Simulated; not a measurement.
# Tl_Li (0) in a 54-atom cell of LiF (Fm-3m), part 2 of 2

Wanted: the geometry of Tl_Li at charge 0 in LiF (Fm-3m), and the states that it brings. We take a cell of 54 host atoms with 1 Li taken out and 1 Tl put in.

Plane-wave PAW DFT, PBEsol; relaxation and single points of a defect supercell.

So far: Set-up; Relaxation, PBEsol.

## Step 3: Single point

Level of this step: plane-wave PAW DFT, PBEsol; single point of a neutral defect supercell on the structure relaxed with PBEsol; PAW set soft_1.

The relaxed structure is kept and the sampling changed to a 2×2×2 shifted mesh. This run also reports how far each state near the gap is spread.

The sampling is now a 2×2×2 shifted mesh.

The input, q0.point/input.yaml:

```yaml
crystal:
  checkpoint: "../q0.relax.run"
  host: checkpoint
basis:
  ecutwfc: 420
  xc_grid: 2
hamiltonian:
  xc: pbesol
  pseudopotentials: { kind: paw, paw: { folder: soft_1 }, xc_functional: pbe }
kpoints:
  mp_grid: { grid: [2, 2, 2], shift: [0.5, 0.5, 0.5] }
scf:
  occupations: { method: fermi_dirac, width: 0.01 }
  max_iter: 60
output:
  forces: true
  eigenvalues: true
  charged_corrections:
    epsilon: 2.09
    static_epsilon: 9.46
    defect_position: [0.666667, 0.666667, 0.333333]
  eigenstates: { localisation: true }
  populations: true
  band_densities: [{ bands: [v1, v1] }, { bands: [c1, c1] }]
  write_density: true
  write_potential: true
  volumetric_format: npy
checkpoint:
  read: "../q0.relax.run"
  write: "../q0.point.run"
  compress: false
  write_wavefunctions: false
  write_every: 100000
```

Run with:

```sh
dft run input.yaml --threads 4 --pin off --max-ram 7536MiB --backend cpu --events-out ev --progress --plain --runs-dir out
```

Numbers of over 12 decimals in the logs are rounded to 6 here.

The log of the run:

```text
[...]
crystal.checkpoint: the structure is that of <dir>, a `relax` run, at its step 7: its result, under pbesol at a charge of 0 e; 54 atoms read, 0 with a starting moment; crystal.structure_sha256 for this input is
[...]
Crystal: 54 atoms, lattice volume = 434.138 Å³
Basis set: ecut = 420 eV, 8441 PW (Γ), exchange–correlation on 120×120×120 points (8 copies of the dense FFT grid, shifted against one another)
Bands: 194, of which v1, the nominal top of the filled ones, is band 140 counted from 1 (139 counted from 0)
Symmetry: 1 space group operations
[...]
k-points: 4 of 8 (time reversal used)
[...]
Stability of the state it starts from, as read at its close in the unpolarized treatment: not read negative (Ritz values of 1 − χ₀K, real part plus size of imaginary part, from 1.1 to 1.8, by its mixing steps under no symmetry)
[...]
iter 1 solved again at ethr=7.18e-7 eV; its pass at ethr=3.10e-3 eV (dr2=2.01e-3 eV) is discarded
[...]
SCF iter   6: F=-38265.179870 eV  HF=-38265.179870 eV  |F-HF|=4.51e-10  |Δ(HF+E_count)|=   3.51e-8  Δρ=1.64e-6  dr2=7.88e-9  ethr=3.57e-11  ⟨swp⟩=5.0  Hψ=3791  notcnv=0
SCF 1 converged in 6 iterations: F = -38265.179870 eV  dr2 = 7.88e-9
[...]
SCF converged after 6 iterations
Free energy (F): -38265.179870 eV
[...]
Internal energy: -38265.179870 eV  (E = F + TS)
E sigma→0 (E₀):  -38265.179870 eV
Fermi energy:    7.771222 eV
[...]
--- Forces (eV/Å), atoms counted from 1 ---
  atom   1  Li    -0.00010938    -0.00063906    -0.00006704
  atom   2  F     -0.00190857    -0.00175388     0.00110669
  [... 6 atoms left out ...]
  atom   9  Li     0.00687889    -0.00593563    -0.00020905
  [... 5 atoms left out ...]
  atom  15  Li    -0.00076477    -0.00361233    -0.00363418
  [... 12 atoms left out ...]
  atom  28  F      0.00621478     0.00627730    -0.00716573
  [... 3 atoms left out ...]
  atom  32  F      0.00587437    -0.00690353     0.00609309
  [... 1 atom left out ...]
  atom  34  F      0.00746815    -0.00684064    -0.00698368
  [... 9 atoms left out ...]
  atom  44  F     -0.00684079     0.00569799     0.00657458
  [... 1 atom left out ...]
  atom  46  F     -0.00658887     0.00747917    -0.00653624
  [... 3 atoms left out ...]
  atom  50  F     -0.00691667    -0.00618970     0.00749353
  atom  51  Tl     0.00012805    -0.00019767     0.00018178
  [... 1 atom left out ...]
  atom  53  Li    -0.00360230    -0.00332842    -0.00064972
  [... 1 atom left out ...]
  max |Σ_I F_I| component: 1.21e-5 eV/Å
--- Band table (eV) ---
[...]
[... further k-points left out ...]
--- Löwdin populations: 54 sites ---
  site symbol       q [e]
     0     Li      2.2191
     1      F      7.7198
  [... 6 atoms left out ...]
     8     Li      2.2161
  [... 5 atoms left out ...]
    14     Li      2.2162
  [... 12 atoms left out ...]
    27      F      7.6539
  [... 3 atoms left out ...]
    31      F      7.6539
  [... 1 atom left out ...]
    33      F      7.6539
  [... 9 atoms left out ...]
    43      F      7.6539
  [... 1 atom left out ...]
    45      F      7.6539
  [... 3 atoms left out ...]
    49      F      7.6539
    50     Tl     12.7576
  [... 1 atom left out ...]
    52     Li      2.2162
  [... 1 atom left out ...]
  spilling = 0.005660 (of n_electrons = 280.000000)
--- Band densities, each state counted as filled ---
  window                                       electrons  max residual (eV)  cut levels
  bands: [v1, v1]                               2.000000             1.3e-9           0
  bands: [c1, c1]                               2.000000             4.3e-5           0
```

The job ended after 34 s (4 threads of Arm Neoverse V1, shared host; peak memory 1.8 GiB).

Under PBEsol at a 2×2×2 shifted mesh the largest force component on this structure is 0.01 eV/Å.

From eigenstates.tsv, first k-point; energies on the run's zero. The participation number counts the atoms that a state is spread over, of 54; bands count from 0.

```csv
spin,band,energy (eV),occupation,participation,largest share on,share
both,134,1.771,2.00,18.4,F28,0.08
both,135,1.805,2.00,17.4,F34,0.10
both,136,1.805,2.00,17.4,F42,0.09
both,137,1.899,2.00,16.8,F44,0.12
both,138,1.899,2.00,16.8,F32,0.12
both,139,5.096,2.00,5.5,Tl51,0.37
both,140,10.374,0.00,11.7,Tl51,0.24
both,141,10.495,0.00,10.1,Tl51,0.26
both,142,10.496,0.00,10.1,Tl51,0.26
both,143,11.491,0.00,47.0,F6,0.05
both,144,12.301,0.00,37.2,F26,0.04
```

Under PBEsol at the first k-point of a 2×2×2 shifted mesh, the highest filled state is spread over 5 of 54 atoms, and the lowest empty one, 5.28 eV above it, is spread over 12 of 54 atoms.

Valence electrons by atom (Löwdin), nearest atoms first, with the excess over far atoms of the same element, which can also hold differences between inequivalent host sites (the log counts sites from 0):

```csv
atom,distance from the centre (Å),electrons,excess
Tl51,0.01,12.758,-
F46,2.34,7.654,-0.066
F50,2.35,7.654,-0.066
F34,2.35,7.654,-0.066
F44,2.35,7.654,-0.066
F28,2.35,7.654,-0.066
F32,2.36,7.654,-0.066
Li15,2.91,2.216,-0.003
```

Smooth density of the highest filled band in the ac plane at fractional y = 0.667, through the centre, with atoms of Li and Tl within 0.45 Å of it.

Ten even steps from '_' (-0.13 Å⁻³) to '@' (0.11 Å⁻³), each cell a mean:
```
++++++++++++++++++++++++++++++++++++++++++++++++
++++++++++++++++++++++++++++++++++++++++++++++++
++++++++++++++++++++++++++++++++++++++++++++++++
++++++++++++++++++++++++++++++++++++++++++++++++
++++++++++++++++++++++++++++++++++++++++++++++++
++++++++++++++++++++++++++++++++++++++++++++++++
++++++++++++++++++++++++++++++++++++++++++++++++
++++++++++++++++++++++++++++++++++++++++++++++++
++++++++++++++++++++++++++++++++++++++++++++++++
++++++++++++++++++++++++++++++++++++++++++++++++
++++++++++++++++++++++++++****++++++++++++++++++
++++++++++++++++++++++****######**++++++++++++++
++++++++++++++++++++++**##%%@@@@%%**++++++++++++
++++++++++++++++++++++**%%@@@@@@@@%%##++++++++++
++++++++++++++++++++++**%%@@##==**@@%%**++++++++
++++++++++++++++++++++**##@@%%..__++@@%%**++++++
++++++++++++++++++++++++**%%@@++..==@@@@**++++++
++++++++++++++++++++++++++**%%@@####@@@@##**++++
++++++++++++++++++++++++++++**%%@@@@@@@@##**++++
++++++++++++++++++++++++++++++**##%%%%##**++++++
++++++++++++++++++++++++++++++++**********++++++
++++++++++++++++++++++++++++++++++++++++++++++++
++++++++++++++++++++++++++++++++++++++++++++++++
++++++++++++++++++++++++++++++++++++++++++++++++
```
Columns run along a (8.5 Å), rows up along c (8.5 Å). Atoms in or near the plane, at fractional coordinates: Li at (0.01, 0.99), Li at (0.01, 0.33), Li at (0.00, 0.67), Li at (0.33, 0.00), Li at (0.32, 0.33), Li at (0.32, 0.68), Li at (0.67, 0.99), Tl at (0.67, 0.33), Li at (0.67, 0.68).

Smooth density of the lowest empty band in the ac plane at fractional y = 0.667, through the centre, with atoms of Li and Tl within 0.45 Å of it.

Ten steps, logarithmic in the rise over the least value, from '_' (0.000 Å⁻³) to '@' (0.059 Å⁻³), each cell a mean:
```
++++::__..........__________..==++----========::
----..____......______________..--::..::------::
....________............______________....::::..
..____________..........________________........
....____________..........________________......
......______..::..::::::::........____________..
........____--++------==----::====::____________
::..........--++====++++++++====++--....______..
..__........::--==++**********++==::........__..
______....::--==++**##%%%%%%####**++==::......__
______....::--==**##%%%%@@@@@@%%%%##++==--......
________....--==**##%%@@@@@@@@@@@@%%##++==--....
__________..::==**##%%@@@@@@@@@@@@@@%%##++==::..
..__________..==++##%%@@@@@@####%%@@%%%%##++==..
--..________::--++##%%@@@@%%##@@%%##@@@@%%##++::
++==..______--++==**##%%@@@@##@@@@%%%%@@@@%%**==
====..______..======**%%%%@@##%%@@@@##@@@@%%##++
==::..________..::--++##%%%%@@%%######@@@@%%##**
++--..__________..::==++##%%%%@@%%%%@@@@@@@@%%**
++--::..________....::==++**%%@@@@@@@@@@@@@@%%**
++--::......____......--==++##%%%%@@@@@@@@%%%%##
++--::......______......::==++**##%%%%%%%%%%##**
==--::......________......::--==**##########**++
==--........__..::____........====++********++==
```
Columns run along a (8.5 Å), rows up along c (8.5 Å). Atoms in or near the plane, at fractional coordinates: Li at (0.01, 0.99), Li at (0.01, 0.33), Li at (0.00, 0.67), Li at (0.33, 0.00), Li at (0.32, 0.33), Li at (0.32, 0.68), Li at (0.67, 0.99), Tl at (0.67, 0.33), Li at (0.67, 0.68).

Valence density in the ac plane at fractional y = 0.667, through the centre, with atoms of Li and Tl within 0.45 Å of it. It is the smooth field of the valence electrons, not physical close to the nuclei.

Ten steps, logarithmic in the rise over the least value, from '_' (0.1 e/Å³) to '@' (7.4 e/Å³), each cell a mean:
```
@@%%--______..**@@##::______::##@@##::______..**
++**::__....__::====..__....__--**++..__....__..
__..____......__________......____..____......__
__________....____________....____________....__
__......____________....__________......________
____......__::--..__....____::--::__....____..::
**::______..**%%##::________==%%##--________==##
@@**..______++@@@@++________==@@@@##..______==@@
@@##::______::##%%**__________**%%##::______..**
====..__....__..--::____________::--____....__..
________......____________..____________......__
__________....__________..::::::..________....__
__......______________..::==++==--::..__________
..__....____....______..--++####**==::________::
##--__..__..++##++____..--**%%%%%%##==..____--##
@@##::______**@@@@++____::++%%@@@@%%**--..__--%%
@@%%--______--##@@**____..==**%%@@%%##==::____++
==++::__....__::++==______::==**%%%%##++::______
________......______________::==++**++==::..____
__________....________________..::----::..______
____....____________....__________......________
____....____..::..__....______..______________..
**::________==##**::________--**++..________::**
@@##..______++@@@@**________++@@@@++________--%%
```
Columns run along a (8.5 Å), rows up along c (8.5 Å). Atoms in or near the plane, at fractional coordinates: Li at (0.01, 0.99), Li at (0.01, 0.33), Li at (0.00, 0.67), Li at (0.33, 0.00), Li at (0.32, 0.33), Li at (0.32, 0.68), Li at (0.67, 0.99), Tl at (0.67, 0.33), Li at (0.67, 0.68).

From the caveats of place-levels on the PBEsol run of this state at a 2×2×2 shifted mesh, each cut to its opening words:

- charge 0: its alignment with the host at atomic sites is doubtful: the cell is too small to show whether the defect's potential has decayed: take a larger one

## Step 4: Results

| Quantity | Value |
| --- | --- |
| charge | 0 |
| total moment | none, the run has no spin polarisation |
| energy gained in the first finished relaxation of this state as set up | 6.75 eV, from the randomly displaced start |
| largest displacement from the ideal sites | 0.35 Å |
| neighbours of Tl51 | F 2.35, F 2.35, F 2.35, F 2.35, F 2.35, F 2.35 Å |
| move of Tl51 off its site | 0.00 Å |
| highest filled state at the first k-point | spread over 5 of 54 atoms |
| lowest empty state at the first k-point | 5.28 eV above it, spread over 12 of 54 atoms |

In words: At charge 0 the cell relaxes by 6.75 eV from its start (a figure that depends in part on that start) in its first finished relaxation; after the last one (PBEsol) atoms stand up to 0.35 Å from the ideal sites; at the first k-point the highest filled state is spread over 5 of 54 atoms and the lowest empty one lies 5.28 eV above it. place-levels (PBEsol) holds charge 0 at 0 μB, and puts (+1/0) at 3.28 eV and (0/−1) at 8.43 eV above the valence top, with a gap of 9.06 eV. The energy fell by 6.753 eV from the randomly displaced start; against the sites as typed, F44 ends farthest off, by 0.35 Å, once the mean shift is taken out. Keep in mind: the images are only 8.5 Å apart; PBEsol makes the gap too small and tends to spread out bound carriers; spin–orbit coupling, which can matter with heavy atoms, is left out.

[Logs are printed without paths, hosts, clocks, repeated set-up lines and the standing remarks that a program may print on its own settings, such as how far it seeks lower states.]

[Hosts, paths, dates, database ids (printed as entryN), source tags and the programs' standing remarks are cut or masked in the printed files.]

[A defect's name tells the site on which it was built; relaxed atoms can leave that site.]

[For some hosts the program warned that the k-mesh of the response run may be too coarse for force constants and the static dielectric constant; such warnings are not shown here.]
